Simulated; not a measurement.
# AlAs (F-43m): given cell or relaxed cell?

Aim: gaps of AlAs (F-43m) at the database cell and after a full relaxation.

Calculated with an electronic-structure code; PBE, HSE06 and G0W0, plane waves, PAW.

**What was measured.**

- Gap 3.018 eV: lowest direct gap at Gamma; earlier measurement quoted from literature, technique not stated; 300 K; bulk crystal (pure AlAs, literature value used as model input) (quoted in “Simultaneous Measurement of Mid-Infrared Refractive Indices in Thin-Film Heterostructures: Methodology and Results for GaAs/AlGaAs”, 2023, arxiv:2301.08293).

Most raw output is cut from this account.

### 1. The structure

It takes space group F-43m (No. 216, cubic). Conventional cell: a = 5.661 Å, b = 5.661 Å, c = 5.661 Å, α = 90.00°, β = 90.00°, γ = 90.00°. Nearest to Al lie 4 As at 2.45 Å. As has 4 Al at 2.45 Å nearest. Farther neighbours are not listed.

The cell and positions come from the Crystallography Open Database and are kept as given unless a step says otherwise.

### 2. PBE bands at the given cell

Levels along a band path, at the cheap level, show where the edges lie and whether the meshes to come will hold them.

This step: DFT, PBE, plane waves, PAW; PAW set soft_1.

Contents of input.yaml:

```yaml
crystal:
  lattice:
    - [0.0, 2.8304, 2.8304]
    - [2.8304, 0.0, 2.8304]
    - [2.8304, 2.8304, 0.0]
  atoms:
    - { symbol: Al, position: [0.0, 0.0, 0.0] }
    - { symbol: As, position: [0.25, 0.25, 0.25] }
kpoints:
  mp_grid: { grid: [8, 8, 8] }
  band_path:
    path:
      - [[0.0, 0.0, 0.0], [-0.5, -0.5, 0.0], [-0.375, -0.375, 0.25]]
      - [[-0.375, 0.0, 0.375], [0.0, 0.0, 0.0], [0.0, 0.0, 0.5], [-0.5, -0.25, 0.25], [-0.5, -0.5, 0.0]]
    npoints: 10
hamiltonian:
  xc: pbe
  pseudopotentials: { kind: paw, paw: { folder: soft_1 } }
scf:
  occupations: { method: fermi_dirac, width: 0.02 }
  n_extra_bands: 4
output:
  eigenvalues: true
  write_density: true
  write_potential: true
  elf: true
  volumetric_format: npy
```

Run with:

```console
$ dft run input.yaml --threads 3 --pin off --max-ram 92160MiB --backend cuda --events-out ev --progress --plain --runs-dir out --devices 1 --max-vram 13GiB
```

Run time: 4.9 s. Hardware: 1 × NVIDIA H100 80GB HBM3 (shared by 6 runs) with 3 threads of AMD EPYC 7R13 (Zen 3), shared host; peak memory 0.89 GiB; 3.4 s of CPU time.

This step gave:

- filled bands: 9
- gap: 1.445 eV
- valence top at: Γ
- conduction bottom at: X
- least direct gap: 2.056 eV

The gap is indirect, with the least direct gap 0.61 eV higher.

### 3. The relaxed cell

Cell and ions were relaxed with PBE; that run is not shown. It left this cell:

It takes space group F-43m (No. 216, cubic). Conventional cell: a = 5.728 Å, b = 5.728 Å, c = 5.728 Å, α = 90.00°, β = 90.00°, γ = 90.00°. Al has 4 As at 2.48 Å nearest. Nearest to As lie 4 Al at 2.48 Å. Farther neighbours are not listed.

### 4. PBE at the relaxed cell

The cell differs from the one that the last finished run ended in (a 4.003 → 4.050 Å, b 4.003 → 4.050 Å, c 4.003 → 4.050 Å).

input.yaml, the sections that differ from step 2:

```yaml
crystal:
  lattice:
    - [0.0, 2.8638247801, 2.8638247801]
    - [2.8638247801, 0.0, 2.8638247801]
    - [2.8638247801, 2.8638247801, 0.0]
  atoms:
    - { symbol: Al, position: [0.0, 0.0, 0.0] }
    - { symbol: As, position: [0.25, 0.25, 0.25] }
output:
  eigenvalues: true
# kpoints, hamiltonian, scf: as in step 2
```

It took 7.5 s on 1 × NVIDIA H100 80GB HBM3 (shared by 6 runs) with 3 threads; peak memory 0.88 GiB.

This step gave:

```
gap                  : 1.504 eV
valence top at       : Γ
conduction bottom at : X
least direct gap     : 1.780 eV
```

The gap is indirect, with the least direct gap 0.28 eV higher.

### 5. HSE06 at the relaxed cell

The screened hybrid is the usual rung above semilocal functionals: a quarter of exact exchange, cut off beyond a few ångström.

This step: DFT, HSE06, plane waves, PAW; PAW set soft_1.

input.yaml, the sections that differ from step 4:

```yaml
kpoints:
  mp_grid: { grid: [4, 4, 4] }
  band_path:
    path:
      - [0.0, 0.0, 0.0]
      - [-0.5, -0.5, 0.0]
      - [-0.375, -0.375, 0.25]
      - [-0.375, 0.0, 0.375]
      - [0.0, 0.0, 0.5]
      - [-0.5, -0.25, 0.25]
    npoints: 1
hamiltonian:
  xc: hse06
  pseudopotentials: { kind: paw, paw: { folder: soft_1 } }
scf:
  occupations: { method: fixed }
  n_extra_bands: 4
# crystal, output: as in step 4
```

It took 12 s on 1 × NVIDIA H100 80GB HBM3 (shared by 6 runs) with 3 threads; peak memory 0.99 GiB; 13 s of CPU time.

This step gave:

| Quantity | Value |
| --- | --- |
| gap | 2.146 eV |
| valence top at | Γ |
| conduction bottom at | X |
| least direct gap | 2.686 eV |

The gap stands +0.64 eV against PBE.

### 6. G0W0 at the relaxed cell

Now the one-shot GW correction: screening in the RPA, then the self-energy of the levels asked for. This step takes PAW set soft_1 files.

This step: G0W0 on PBE, plane waves, PAW; PAW set soft_1.

Contents of input.yaml:

```yaml
crystal:
  lattice:
    - [0.0, 2.8638247801, 2.8638247801]
    - [2.8638247801, 0.0, 2.8638247801]
    - [2.8638247801, 2.8638247801, 0.0]
  atoms:
    - { symbol: Al, position: [0.0, 0.0, 0.0] }
    - { symbol: As, position: [0.25, 0.25, 0.25] }
kpoints:
  mp_grid: { grid: [6, 6, 6] }
hamiltonian:
  xc: pbe
  pseudopotentials: { kind: paw, paw: { folder: soft_1 } }
scf:
  occupations: { method: fixed }
gw:
  n_empty_bands: 140
  ecut_chi: 120
  qp_bands: [v2, c2]
  qp_kpoints: band_edges
  screening: { model: contour_deformation }
```

It took 19 s on 1 × NVIDIA H100 80GB HBM3 (shared by 6 runs) with 3 threads; peak memory 1.1 GiB.

Numbers from this step:

| Item | Value |
| --- | --- |
| bands summed | 149 |
| RPA ε∞ on this mesh (eigenvalues) | 10.57, 10.57, 10.57 |
| plane waves in the screening matrix | 137 |
| G0W0 gap on the mesh | 2.116 eV |
| k of the valence top | 0, 0, 0 |
| k of the conduction bottom | 0, -0.5, -0.5 |
| starting gap on the mesh | 1.500 eV |
| least direct G0W0 gap on the computed points | 2.745 eV |

The gap on the mesh goes from 1.50 eV to 2.12 eV, a correction of +0.62 eV. Between the two edge states, bare exchange in place of the xc potential would open the gap by 5.39 eV, and correlation takes back 4.78 eV.

### 7. G0W0 at the given cell

input.yaml, the sections that differ from step 6:

```yaml
crystal:
  lattice:
    - [0.0, 2.8304, 2.8304]
    - [2.8304, 0.0, 2.8304]
    - [2.8304, 2.8304, 0.0]
  atoms:
    - { symbol: Al, position: [0.0, 0.0, 0.0] }
    - { symbol: As, position: [0.25, 0.25, 0.25] }
gw:
  n_empty_bands: 135
  ecut_chi: 120
  qp_bands: [v2, c2]
  qp_kpoints: band_edges
  screening: { model: contour_deformation }
# kpoints, hamiltonian, scf: as in step 6
```

Wall time 17 s (1 × NVIDIA H100 80GB HBM3 (shared by 6 runs) with 3 threads); peak memory 1.1 GiB; 20 s of CPU time.

This step gave:

- bands summed: 144
- RPA ε∞ on this mesh (eigenvalues): 10.13, 10.13, 10.13
- plane waves in the screening matrix: 137
- G0W0 gap on the mesh: 2.078 eV
- k of the valence top: 0, 0, 0
- k of the conduction bottom: 0, -0.5, -0.5
- starting gap on the mesh: 1.442 eV
- least direct G0W0 gap on the computed points: 3.056 eV

The gap on the mesh goes from 1.44 eV to 2.08 eV, a correction of +0.64 eV. Between the two edge states, bare exchange in place of the xc potential would open the gap by 5.43 eV, and correlation takes back 4.79 eV.

### 8. Together

G0W0 rows are gaps on the mesh, lowered by the amount that the mesh misses the start's edges, a rough step that assumes the same correction there.

| level | given cell (eV) | relaxed cell (eV) | change (eV) |
| --- | --- | --- | --- |
| PBE | 1.45 | 1.50 | +0.06 |
| HSE06 | - | 2.15 | - |
| G0W0@PBE | 2.08 | 2.12 | +0.04 |

### 9. What came out

| Quantity | Value |
| --- | --- |
| volume change | +3.6 % |
| PBE, given cell | 1.45 eV |
| PBE, relaxed cell | 1.50 eV |
| HSE06, relaxed cell | 2.15 eV |
| G0W0@PBE, relaxed cell | 2.12 eV |
| G0W0@PBE, given cell | 2.08 eV |
| known limits | not at the basis limit; no spin-orbit coupling |

In words: Relaxation changes the volume by +3.6 % and the gap by +0.06 eV (PBE) and +0.04 eV (G0W0@PBE). Bands and cutoff are finite, so the gap is not at the basis limit. The miss can reach some tenths of an eV and take either sign; the mesh is an error of its own. The many-body steps are scalar-relativistic: spin-orbit coupling is not in them.

[Paths, hosts, dates, memory and timing lines, banners, echoed tables and standing remarks are left out of the program output.]

[Logs are printed without paths, hosts, clocks, repeated set-up lines and the standing remarks that a program may print on its own settings, such as how far it seeks lower states.]

[Runs of the session that timed out or met a known fault of the program may be left out.]

[Cells called generated may have been cut or substituted from an entry of the Crystallography Open Database or the Materials Project.]

[Hosts, paths, dates, database ids (printed as entryN), source tags and the programs' standing remarks are cut or masked in the printed files.]
